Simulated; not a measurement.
# Sn (I4_1/amd, 2 atoms in the cell): cost and accuracy of phonon frequencies

Which level is worth its cost for the vibrations of Sn (I4_1/amd, 2 atoms in the cell)?

Main program and level: unnamed code; DFT PBEsol, scalar-relativistic, plane waves, PAW; PAW set soft_1, in the first sound run; inputs show where later runs differ.

**1. The structure**

Symmetry: I4_1/amd, No. 141, tetragonal system. The conventional cell has a = 5.880 Å, b = 5.880 Å, c = 3.199 Å, α = 90.00°, β = 90.00°, γ = 90.00°. Sn has 6 Sn at 3.05 to 3.20 Å nearest.

**2. Bringing the structure to rest**

The cell and atoms are relaxed, since residual forces and stress would shift the frequencies.

File input.yaml:

```yaml
crystal:
  lattice:
    - [-2.9401404553, 2.9401404553, 1.5993019889]
    - [2.9401404553, -2.9401404553, 1.5993019889]
    - [2.9401404553, 2.9401404553, -1.5993019889]
  atoms:
    - { symbol: Sn, position: [0.75, 0.25, 0.5] }
    - { symbol: Sn, position: [0.0, 0.0, 0.0] }
kpoints:
  mp_grid: { grid: [14, 14, 14] }
hamiltonian:
  xc: pbesol
  pseudopotentials: { kind: paw, paw: { folder: soft_1 }, xc_functional: pbe }
scf:
  occupations: { method: gaussian, width: 0.1 }
output:
  forces: true
  stress: true
  eigenvalues: true
relax:
  adjacent_minimum: "off"
  f_tol: 0.005
  max_steps: 80
  cell: { stress_tol: 0.05 }
```

Launch:

```bash
$ dft run input.yaml --threads 4 --pin off --max-ram 16384MiB --backend cpu --events-out ev --progress --plain --runs-dir out
```

Numbers of over 12 decimals in the logs are rounded to 6 here.

What it wrote:

```text
Engine: dft, aarch64-unknown-linux-gnu
Pseudopotentials: kind: paw
Pseudopotential: Sn, paw, valence charge 14, recommended cutoff 420 eV (normal), soft_1/Sn.paw
Functional definition: PBEsol
  exchange = pbesol_x
  correlation = pbesol_c
Crystal: 2 atoms, lattice volume = 55.300 Å³
Basis set: ecut = 420 eV, 1109 PW (Γ), exchange–correlation on 60×60×60 points (8 copies of the dense FFT grid, shifted against one another)
Bands: 18, of which v1, the nominal top of the filled ones, is band 14 counted from 1 (13 counted from 0)
Symmetry: 16 space group operations
Space group: I41/amd (ITA 141), of the structure as read, at distance tolerance 3.8e-5 Å
k-points: 244 of 2744
Non-local potential: Sn, projectors of the file, l = 0: 2, l = 1: 2, l = 2: 2, l = 3: 1
PAW form: soft (Blöchl's): semilocal exchange-correlation on the pseudo side does not see the compensation charge
PAW frozen core: Sn, regenerated for the run's functional, and the local potential with it (the file was generated under x = pbe(κ = 0.804, μ = 0.219515), c = pbe(β = 0.066725))
PAW one-centre angular grid: Sn, 590 points (default); XC on 64 Gauss nodes
Initial density: superposition of atomic densities (chi_scale 0.1, normalization cell)
Initial wavefunctions: pseudopotential atomic-orbital guess
Functional: x = pbesol(κ = 0.804, μ = 0.123457), c = pbesol(β = 0.046)
SCF iter   1: F=—  HF=-11899.724897 eV  |F-HF|=—  |Δ(HF+E_count)|=         —  Δρ=1.41e-2  dr2=1.09e-1  ethr=3.10e-3  ⟨swp⟩=6.0  Hψ=22944  notcnv=0
preconditioner: auto → Kerker (q_TF=auto, 2.436 Å⁻¹)  [metal: Δε(μ)=0.013 eV  Ē_g=19.820 eV  σ=0.100 eV  W_gap=0.07  n_scr=16 (ndim 8)  ℏωp=26.4 eV  f_vac=0.000  D(μ)=1.28/eV (n_scr^D=4)]
SCF iter   2: F=—  HF=-11899.701006 eV  |F-HF|=—  |Δ(HF+E_count)|=   2.39e-2  Δρ=8.98e-3  dr2=4.07e-2  ethr=3.88e-4  ⟨swp⟩=2.0  Hψ=7306  notcnv=0  defer=33
SCF iter   3: F=—  HF=-11899.694285 eV  |F-HF|=—  |Δ(HF+E_count)|=   6.72e-3  Δρ=1.63e-3  dr2=1.19e-3  ethr=1.45e-4  ⟨swp⟩=2.0  Hψ=7786  notcnv=0  defer=33
SCF iter   4: F=—  HF=-11899.694203 eV  |F-HF|=—  |Δ(HF+E_count)|=   8.15e-5  Δρ=1.52e-4  dr2=7.67e-6  ethr=4.24e-6  ⟨swp⟩=1.0  Hψ=4369  notcnv=0  defer=33
SCF iter   5: F=—  HF=-11899.694221 eV  |F-HF|=—  |Δ(HF+E_count)|=   1.81e-5  Δρ=5.06e-5  dr2=1.69e-6  ethr=2.74e-8  ⟨swp⟩=2.0  Hψ=7807  notcnv=0  defer=33
SCF iter   6: F=-11899.694220 eV  HF=-11899.694220 eV  |F-HF|=2.41e-8  |Δ(HF+E_count)|=   8.18e-7  Δρ=9.37e-6  dr2=8.43e-8  ethr=3.57e-10  ⟨swp⟩=5.8  Hψ=24858  notcnv=0
SCF 1 converged in 6 iterations: F = -11899.694220 eV  dr2 = 8.43e-8
  greatest PAW one-centre occupation: 0.991 electrons in one spin orbital (limit 2), on the Sn atom at site 1 (counted from 0), in its partial waves of l = 2
relax step   1: F+E_penalty+E_count = -11899.69422031 eV  Δ(F+E_penalty+E_count) = +0.000e0 eV  max|allowed force component| = 1.735e-18 eV/Å  Δτ_max = 0.0000 Å  P = -1.481 GPa  Ω = 55.300 Å³  (6 SCF iters, dr2 threshold 1.00e-7 eV, accepted)
Crystal: 2 atoms, lattice volume = 53.161 Å³
Basis set: ecut = 420 eV, 1061 PW (Γ), exchange–correlation on 60×60×60 points (8 copies of the dense FFT grid, shifted against one another)
Initial density: handed on by an earlier stage of this run
Initial wavefunctions: those handed on with the density
iter 1 solved again at ethr=1.14e-6 eV; its pass at ethr=3.10e-3 eV (dr2=3.18e-4 eV) is discarded
SCF iter   1: F=—  HF=-11899.700537 eV  |F-HF|=—  |Δ(HF+E_count)|=         —  Δρ=9.17e-4  dr2=3.76e-4  ethr=1.14e-6  ⟨swp⟩=2.6  Hψ=30542  notcnv=0
preconditioner: auto → Kerker (q_TF=auto, 2.452 Å⁻¹)  [metal: Δε(μ)=0.008 eV  Ē_g=20.276 eV  σ=0.100 eV  W_gap=0.05  n_scr=16 (ndim 8)  ℏωp=26.9 eV  f_vac=0.000  D(μ)=1.15/eV (n_scr^D=4)]
SCF iter   2: F=—  HF=-11899.700552 eV  |F-HF|=—  |Δ(HF+E_count)|=   1.53e-5  Δρ=5.93e-4  dr2=1.50e-4  ethr=1.14e-6  ⟨swp⟩=1.0  Hψ=4392  notcnv=0
SCF iter   3: F=—  HF=-11899.700571 eV  |F-HF|=—  |Δ(HF+E_count)|=   1.88e-5  Δρ=1.09e-4  dr2=6.07e-6  ethr=5.37e-7  ⟨swp⟩=1.0  Hψ=4392  notcnv=0
SCF iter   4: F=—  HF=-11899.700571 eV  |F-HF|=—  |Δ(HF+E_count)|=   2.21e-7  Δρ=2.60e-5  dr2=4.79e-7  ethr=2.17e-8  ⟨swp⟩=2.0  Hψ=6848  notcnv=0
SCF iter   5: F=-11899.700571 eV  HF=-11899.700571 eV  |F-HF|=1.45e-8  |Δ(HF+E_count)|=   6.83e-8  Δρ=6.20e-6  dr2=3.45e-8  ethr=7.14e-10  ⟨swp⟩=6.2  Hψ=18484  notcnv=0
SCF 2 converged in 5 iterations: F = -11899.700571 eV  dr2 = 3.45e-8
relax step   2: F+E_penalty+E_count = -11899.70057071 eV  Δ(F+E_penalty+E_count) = -6.350e-3 eV  max|allowed force component| = 1.388e-17 eV/Å  Δτ_max = 0.0000 Å  P = +0.639 GPa  Ω = 53.161 Å³  energy of the carried Pulay correction = +1.168e-4 eV  (5 SCF iters, dr2 threshold 2.00e-7 eV, accepted)
Crystal: 2 atoms, lattice volume = 53.786 Å³
iter 1 solved again at ethr=8.04e-8 eV; its pass at ethr=3.10e-3 eV (dr2=2.25e-5 eV) is discarded
SCF iter   1: F=—  HF=-11899.701692 eV  |F-HF|=—  |Δ(HF+E_count)|=         —  Δρ=2.72e-4  dr2=3.41e-5  ethr=8.04e-8  ⟨swp⟩=3.2  Hψ=29862  notcnv=0
preconditioner: auto → Kerker (q_TF=auto, 2.447 Å⁻¹)  [metal: Δε(μ)=0.016 eV  Ē_g=20.244 eV  σ=0.100 eV  W_gap=0.09  n_scr=16 (ndim 8)  ℏωp=26.8 eV  f_vac=0.000  D(μ)=1.19/eV (n_scr^D=4)]
SCF iter   2: F=—  HF=-11899.701701 eV  |F-HF|=—  |Δ(HF+E_count)|=   9.58e-6  Δρ=1.75e-4  dr2=1.35e-5  ethr=8.04e-8  ⟨swp⟩=2.0  Hψ=7711  notcnv=0
SCF iter   3: F=—  HF=-11899.701702 eV  |F-HF|=—  |Δ(HF+E_count)|=   8.51e-7  Δρ=2.92e-5  dr2=4.43e-7  ethr=4.81e-8  ⟨swp⟩=1.2  Hψ=4886  notcnv=0
SCF iter   4: F=-11899.701702 eV  HF=-11899.701702 eV  |F-HF|=9.93e-9  |Δ(HF+E_count)|=   7.02e-8  Δρ=6.96e-6  dr2=3.95e-8  ethr=7.14e-10  ⟨swp⟩=6.1  Hψ=19242  notcnv=0
SCF 3 converged in 4 iterations: F = -11899.701702 eV  dr2 = 3.95e-8
relax step   3: F+E_penalty+E_count = -11899.70170222 eV  Δ(F+E_penalty+E_count) = -1.132e-3 eV  max|allowed force component| = 6.939e-18 eV/Å  Δτ_max = 0.0000 Å  P = -0.033 GPa  Ω = 53.786 Å³  energy of the carried Pulay correction = +8.216e-5 eV  (4 SCF iters, dr2 threshold 2.00e-7 eV, accepted)
[...]
relax step   4: F+E_penalty+E_count = -11899.70171345 eV  Δ(F+E_penalty+E_count) = -1.123e-5 eV  max|allowed force component| = 6.939e-18 eV/Å  Δτ_max = 0.0000 Å  P = -0.001 GPa  Ω = 53.755 Å³  energy of the carried Pulay correction = +8.382e-5 eV  (3 SCF iters, dr2 threshold 7.65e-9 eV, accepted)
Initial wavefunctions: pseudopotential atomic-orbital guess (no wavefunctions were taken with the density)
iter 1 solved again at ethr=3.45e-7 eV; its pass at ethr=3.10e-3 eV (dr2=9.65e-5 eV) is discarded
SCF iter   1: F=—  HF=-11899.701624 eV  |F-HF|=—  |Δ(HF+E_count)|=         —  Δρ=1.50e-5  dr2=2.08e-8  ethr=3.45e-7  ⟨swp⟩=3.2  Hψ=34525  notcnv=0
eigensolver tolerance schedule: the retry pair's looser diagonalisation over-reported the residual by 4648.50 of it (diagonalisation noise at 1.07 of the residual, at the tolerance the schedule requests for it); recorded, not acted on — ethr = c·dr2/N_el stays at c = 1.0e-1
preconditioner: auto → Kerker (q_TF=auto, 2.447 Å⁻¹)  [metal: Δε(μ)=0.014 eV  Ē_g=20.242 eV  σ=0.100 eV  W_gap=0.08  n_scr=16 (ndim 8)  ℏωp=26.8 eV  f_vac=0.000  D(μ)=1.18/eV (n_scr^D=4)]
SCF iter   2: F=—  HF=-11899.701633 eV  |F-HF|=—  |Δ(HF+E_count)|=   9.11e-6  Δρ=8.58e-6  dr2=7.77e-9  ethr=7.41e-11  ⟨swp⟩=3.2  Hψ=10151  notcnv=0
SCF iter   3: F=—  HF=-11899.701633 eV  |F-HF|=—  |Δ(HF+E_count)|=   5.44e-9  Δρ=2.29e-6  dr2=2.06e-9  ethr=2.77e-11  ⟨swp⟩=2.0  Hψ=7819  notcnv=0
SCF iter   4: F=—  HF=-11899.701633 eV  |F-HF|=—  |Δ(HF+E_count)|=   1.60e-9  Δρ=5.41e-7  dr2=1.70e-10  ethr=7.36e-12  ⟨swp⟩=2.0  Hψ=7729  notcnv=0
SCF iter   5: F=-11899.701633 eV  HF=-11899.701633 eV  |F-HF|=1.27e-11  |Δ(HF+E_count)|=  6.18e-11  Δρ=1.63e-7  dr2=1.64e-11  ethr=1.00e-12  ⟨swp⟩=4.6  Hψ=21612  notcnv=0
SCF 5 converged in 5 iterations: F = -11899.701633 eV  dr2 = 1.64e-11
relax step   5: F+E_penalty+E_count = -11899.70163300 eV  Δ(F+E_penalty+E_count) = +8.045e-5 eV  max|allowed force component| = 5.204e-18 eV/Å  Δτ_max = 0.0000 Å  P = -0.002 GPa  Ω = 53.755 Å³  stress off target by 2.81e-2 GPa  SCF on the basis re-selected at this cell (its energy is not comparable with the rows above)  (5 SCF iters)
basis re-selected at this cell: Δ(F+E_penalty+E_count) = +8.045e-5 eV, ΔP = -0.001 GPa vs the last step (what re-selecting the basis moved, of the pressure what is left beyond the Pulay correction that the steps carried, after the strain that the cell walked since its last selection, with what the two solves' SCF thresholds leave and, on support functions, any second-order correction that the steps lacked; it is no m [...]
SCF converged after 5 iterations
Free energy (F): -11899.701633 eV
Harris-Foulkes:  -11899.701633 eV  (|F-HF|=1.27e-11)
Internal energy: -11899.695737 eV  (E = F + TS)
E sigma→0 (E₀):  -11899.698685 eV
Entropy (-TS):   -0.005896 eV (-2.948 meV/atom)
Fermi energy:    10.773985 eV
--- Per-component energies (eV) ---
  E_band       = -161.415126
  E_kinetic    = 336.238219
  E_local      = -2008.418400  (includes V_loc(G=0)·N_el)
  E_nonlocal   = 293.808262
  E_hartree    = 1012.383112
  E_xc         = -249.876418
  E_vxc        = -161.384902  (∫ρ·V_xc dr)
  E_paw        = -8591.340685  (= ΣΔE_a)
  E_vpaw       = -646.425330  (= ΣTr[D̂ρ^β])
  E_aug_tail   = 0.000586  (compensation charges beyond the density's cutoff)
  E_ewald      = -2693.060091
  E_core_change = 0.569679  (= ΣΔE_core)
  E_smearing   = -0.005896  (= −TS)
  E_closure    = -0.000000  (closes the sum)
  Σ components = -11899.701633   (vs F -11899.701633, Δ=0.00e0)
--- Forces (eV/Å), atoms counted from 1 ---
  atom   1  Sn    -0.00000000     0.00000000     0.00000000
  atom   2  Sn     0.00000000     0.00000000     0.00000000
  max |Σ_I F_I| component: 4.86e-17 eV/Å
--- Stress (GPa, compression-positive) ---
       -0.016724       0.000000      -0.000000
        0.000000      -0.016724       0.000000
        0.000000       0.000000       0.028052
  P = ⅓ Tr σ = -0.0018 GPa (-0.018 kbar)
--- Band table (eV; the first three rows and the last of 244) ---
  k-point 0: bands = [... 10 lower, -0.4315, 7.1721, 8.7875, 8.7875, 13.7256, 17.0602, 17.0602, 17.6753]
  k-point 1: bands = [... 10 lower, -0.3851, 6.7327, 8.8430, 9.1347, 13.9445, 16.5815, 16.7857, 17.7019]
  k-point 2: bands = [... 10 lower, -0.2459, 5.8968, 9.0087, 9.7120, 14.5829, 15.7195, 16.1311, 17.5233]
  k-point 243: bands = [... 10 lower, 3.2054, 3.2054, 5.9143, 5.9143, 15.8304, 15.8304, 20.2718, 20.2718]
--- Relaxed structure (4 steps of the walk, 4 accepted, 1 SCFs on fresh bases) ---
  F+E_penalty+E_count = -11899.70163300 eV   max|allowed force component| = 5.204e-18 eV/Å   (the final SCF, on the basis selected at the relaxed cell)
  cell:  # Å, volume = 53.7550 Å³
    - [-2.910040, 2.910040, 1.586942]
    - [2.910040, -2.910040, 1.586942]
    - [2.910040, 2.910040, -1.586942]
  atoms:
    - { symbol: Sn, position: [0.75, 0.25, 0.5] }
    - { symbol: Sn, position: [0, 0, 0] }
```

Run time: 16 s. Hardware: 4 threads of Arm Neoverse V1, shared host; peak memory 0.51 GiB; 63 s of CPU time.

Relaxation path:

| step | energy less that of the first step (eV) | largest force component (eV/Å) | pressure (GPa) | volume (Å³) |
| --- | --- | --- | --- | --- |
| 1 | 0.0000 | 0.0000 | -1.48 | 55.30 |
| 2 | -0.0064 | 0.0000 | 0.64 | 53.16 |
| 3 | -0.0075 | 0.0000 | -0.03 | 53.79 |
| 4 | -0.0075 | 0.0000 | 0.00 | 53.76 |
| 5* | -0.0074 | 0.0000 | 0.00 | 53.76 |

Relaxation steps marked * repeat the geometry before them on a plane-wave basis chosen anew for their cell, so energy and pressure can jump there.

Forces are held to the 16 operations that the run works with; a distortion that breaks them can't arise in this run.

| conventional cell, symmetrised | before | after | change |
| --- | --- | --- | --- |
| a (Å) | 5.880 | 5.820 | -1.0 % |
| b (Å) | 5.880 | 5.820 | -1.0 % |
| c (Å) | 3.199 | 3.174 | -0.8 % |
| volume (Å³/atom) | 27.65 | 26.88 | -2.8 % |

Final coordinates:

```xyz
2
Lattice="-2.9100 2.9100 1.5869 2.9100 -2.9100 1.5869 2.9100 2.9100 -1.5869" Properties=species:S:1:pos:R:3 pbc="T T T"
Sn    0.0000    2.9100    0.7935
Sn    0.0000    0.0000    0.0000
```

This step gave:

- pressure: -0.001798 GPa
- volume per atom: 26.88 Å³
- gap on the k-mesh: 0 eV

In this step the volume went from 27.65 to 26.88 Å³/atom.

**3. Tight relaxation**

Phonons need a cell at rest on their own settings, so the relaxation is repeated with tight tolerances on forces and stress, using the mesh and the filling of the phonon run that follows.

input.yaml, the sections that differ from step 2:

```yaml
crystal:
  lattice:
    - [-2.9100404526, 2.9100404526, 1.5869420105]
    - [2.9100404526, -2.9100404526, 1.5869420105]
    - [2.9100404526, 2.9100404526, -1.5869420105]
  atoms:
    - { symbol: Sn, position: [0.75, 0.25, 0.5] }
    - { symbol: Sn, position: [0.0, 0.0, 0.0] }
kpoints:
  mp_grid: { grid: [16, 16, 16] }
scf:
  occupations: { method: methfessel_paxton, width: 0.2 }
relax:
  adjacent_minimum: "off"
  f_tol: 0.001
  max_steps: 60
  cell: { stress_tol: 0.01 }
# hamiltonian, output: as in step 2
```

What it wrote:

```text
[...]
Crystal: 2 atoms, lattice volume = 53.755 Å³
Basis set: ecut = 420 eV, 1061 PW (Γ), exchange–correlation on 60×60×60 points (8 copies of the dense FFT grid, shifted against one another)
Bands: 18, of which v1, the nominal top of the filled ones, is band 14 counted from 1 (13 counted from 0)
Symmetry: 16 space group operations
[...]
k-points: 349 of 4096
[...]
k-point 348: bands = [... 10 lower, 3.1574, 3.1574, 5.9086, 5.9086, 16.0399, 16.0399, 20.1265, 20.1265]
--- Relaxed structure (4 steps of the walk, 4 accepted, 1 SCFs on fresh bases) ---
[...]
cell:  # Å, volume = 53.7441 Å³
    - [-2.920579, 2.920579, 1.575189]
    - [2.920579, -2.920579, 1.575189]
    - [2.920579, 2.920579, -1.575189]
  atoms:
    - { symbol: Sn, position: [0.75, 0.250000, 0.5] }
    - { symbol: Sn, position: [0, 0, 0] }
[key lines of the parts left out:]
SCF converged after 6 iterations
Free energy (F): -11899.706514 eV
Fermi energy:    10.794616 eV
P = ⅓ Tr σ = -0.0080 GPa (-0.080 kbar)
```

The job ended after 23 s (4 threads; peak memory 0.58 GiB).

Step by step:

| step | energy less that of the first step (eV) | largest force component (eV/Å) | pressure (GPa) | volume (Å³) |
| --- | --- | --- | --- | --- |
| 1 | 0.0000 | 0.0000 | 0.00 | 53.76 |
| 2 | -0.0011 | 0.0000 | -0.02 | 53.76 |
| 3 | -0.0011 | 0.0000 | 0.02 | 53.71 |
| 4 | -0.0011 | 0.0000 | -0.01 | 53.74 |
| 5* | -0.0011 | 0.0000 | -0.01 | 53.74 |

Relaxation steps marked * repeat the geometry before them on a plane-wave basis chosen anew for their cell, so energy and pressure can jump there.

Forces are held to the 16 operations that the run works with; a distortion that breaks them can't arise in this run.

| conventional cell, symmetrised | before | after | change |
| --- | --- | --- | --- |
| a (Å) | 5.820 | 5.841 | +0.4 % |
| b (Å) | 5.820 | 5.841 | +0.4 % |
| c (Å) | 3.174 | 3.150 | -0.7 % |
| volume (Å³/atom) | 26.88 | 26.87 | -0.0 % |

Final coordinates:

```
Sn
1.0
    -2.92058    2.92058    1.57519
     2.92058   -2.92058    1.57519
     2.92058    2.92058   -1.57519
Sn
2
Direct
  0.75000 0.25000 0.50000
  0.00000 0.00000 0.00000
```

Numbers from this step:

| Property | Result |
| --- | --- |
| pressure | -0.008030 GPa |
| volume per atom | 26.87 Å³ |

The forces vanish by symmetry and the pressure is -0.008 GPa, within the tolerances set. The cell now holds 26.87 Å³/atom.

**4. Phonons at this level, cutoff 420 eV, level PBEsol, PAW; PAW set soft 1**

Phonons at the base level, against which the other rungs are read.

input.yaml, the sections that differ from step 3:

```yaml
crystal:
  lattice:
    - [-2.9205793913, 2.9205793913, 1.5751889776]
    - [2.9205793913, -2.9205793913, 1.5751889776]
    - [2.9205793913, 2.9205793913, -1.5751889776]
  atoms:
    - { symbol: Sn, position: [0.75, 0.25, 0.5] }
    - { symbol: Sn, position: [0.0, 0.0, 0.0] }
output:
  eigenvalues: true
phonons:
  method: dfpt
# kpoints, hamiltonian, scf: as in step 3
# relax: removed
```

What it wrote:

```text
zone centre: on kpoints.mp_grid the ground state, and the responses unless they are solved on pairs of k-points, stand on 621 of the mesh's 4096 k-points, reduced under 4 symmetry operations, with k and −k counted as one. Each operation leaves every solved displacement unchanged or reverses it
[...]
Crystal: 2 atoms, lattice volume = 53.744 Å³
Basis set: ecut = 420 eV, 1061 PW (Γ), exchange–correlation on 64×64×64 points (8 copies of the dense FFT grid, shifted against one another)
Bands: 18, of which v1, the nominal top of the filled ones, is band 14 counted from 1 (13 counted from 0)
Symmetry: 16 space group operations
k-points: 621 of 4096 (irreducible under 4 space group operations, time reversal used)
[...]
SCF iter   1: F=—  HF=-11899.737314 eV  |F-HF|=—  |Δ(HF+E_count)|=         —  Δρ=1.47e-2  dr2=1.12e-1  ethr=3.10e-3  ⟨swp⟩=5.6  Hψ=55663  notcnv=0
[...]
SCF iter   9: F=-11899.706514 eV  HF=-11899.706514 eV  |F-HF|=0.00e0  |Δ(HF+E_count)|=  1.09e-11  S|Δr|=    0.00e0  Δρ=5.57e-8  dr2=1.30e-12  ethr=1.00e-12  ⟨swp⟩=6.2  Hψ=46367  notcnv=0
SCF 1 converged in 9 iterations: F = -11899.706514 eV  dr2 = 1.30e-12
[...]
DFPT response loops at Γ: preconditioner auto → Kerker (q_TF=auto, 2.447 Å⁻¹) (partly filled bands, converged f_vac=0.000); β = 1.00, the filter's whole step (`scf.mixing.beta` (0.50) is not read by the response loops under this deck's `scf.mixing.preconditioner`; to damp them name `kerker` or `kerker_dos`, under which they read `scf.mixing.beta`, and type it under 1.00, their step now; both keys bind the ground state too); Broyden in place of MSR1
SCF converged after 9 iterations
[...]
Free energy (F): -11899.706514 eV
[...]
Internal energy: -11899.706500 eV  (E = F + TS)
E sigma→0 (E₀):  -11899.706510 eV
Entropy (-TS):   -0.000014 eV (-0.007 meV/atom)
Fermi energy:    10.794616 eV
[...]
--- Band table (eV; the first three rows and the last of 621) ---
  k-point 0: bands = [... 10 lower, -0.4311, 7.0620, 8.7491, 8.7491, 13.6907, 16.9708, 16.9708, 17.8486]
  k-point 1: bands = [... 10 lower, -0.3958, 6.7280, 8.7913, 9.0138, 13.8565, 16.6111, 16.7555, 17.8967]
  k-point 2: bands = [... 10 lower, -0.2901, 6.0433, 8.9175, 9.5006, 14.3436, 15.8905, 16.2220, 17.7550]
  k-point 620: bands = [... 10 lower, 3.1574, 3.1574, 5.9086, 5.9086, 16.0399, 16.0399, 20.1265, 20.1265]
--- Phonons (Γ-DFPT): 2 representative perturbations + reference, on 621 of 4096 k-points (Σ response iterations 6) ---
  k mesh reduced under 4 symmetry operations, with k and −k counted as one. Each operation leaves every solved displacement unchanged or reverses it
  ASR residual: 5.426e-5 → 0.000e0 eV/Å²; symmetrization residual: 2.142e-12 eV/Å²
  ASR residual per site (eV/Å²): 5.43e-5 5.43e-5
  Γ frequencies (cm⁻¹): 0.00 0.00 0.00 45.61 132.14 132.14
  non-analytic LO–TO correction: not included (Born effective charges unavailable; polar crystals: no LO–TO splitting at Γ)
```

The job ended after 47 s (4 threads; peak memory 1.8 GiB; 2.9 min of CPU time).

In the SCF lines HF is the Harris–Foulkes energy and dr2 the Hartree energy of the density residual, in eV; the loop may stop once dr2 is under the threshold and the program's other checks hold. Hψ counts applications of the Hamiltonian.

This step gave:

```yaml
sum_rule_residual_before_enforcement: 5.43e-5 eV/Å²
point_group: 4/mmm
highest_optical_mode_at_the_zone_centre_no_lo_to_term: 132.1 cm⁻¹
lowest_optical_zone_centre_mode: 45.61 cm⁻¹
```

Patterns of degenerate modes are one choice out of their space. Modes at Γ:

| mode | frequency (cm⁻¹) | symmetry |
| --- | --- | --- |
| 1 | 0.0 | acoustic |
| 2 | 0.0 | acoustic |
| 3 | 0.0 | acoustic |
| 4 | 45.6 | B1g |
| 5 | 132.1 | Eg |
| 6 | 132.1 | Eg |

Displacements in mode 4 (45.6 cm⁻¹), the largest set to 1:
```
Sn1  0.00  0.00  1.00
Sn2  0.00  0.00 -1.00
```

Displacements in mode 6 (132.1 cm⁻¹), the largest set to 1:
```
Sn1  0.00  1.00  0.00
Sn2  0.00 -1.00  0.00
```

Acoustic zeros apart, the lowest mode solved is real, 45.6 cm⁻¹.

[end of part 1 of 3]

[Logs are printed without paths, hosts, clocks, repeated set-up lines and the standing remarks that a program may print on its own settings, such as how far it seeks lower states.]

[Hosts, paths, dates, database ids (printed as entryN), source tags and the programs' standing remarks are cut or masked in the printed files.]
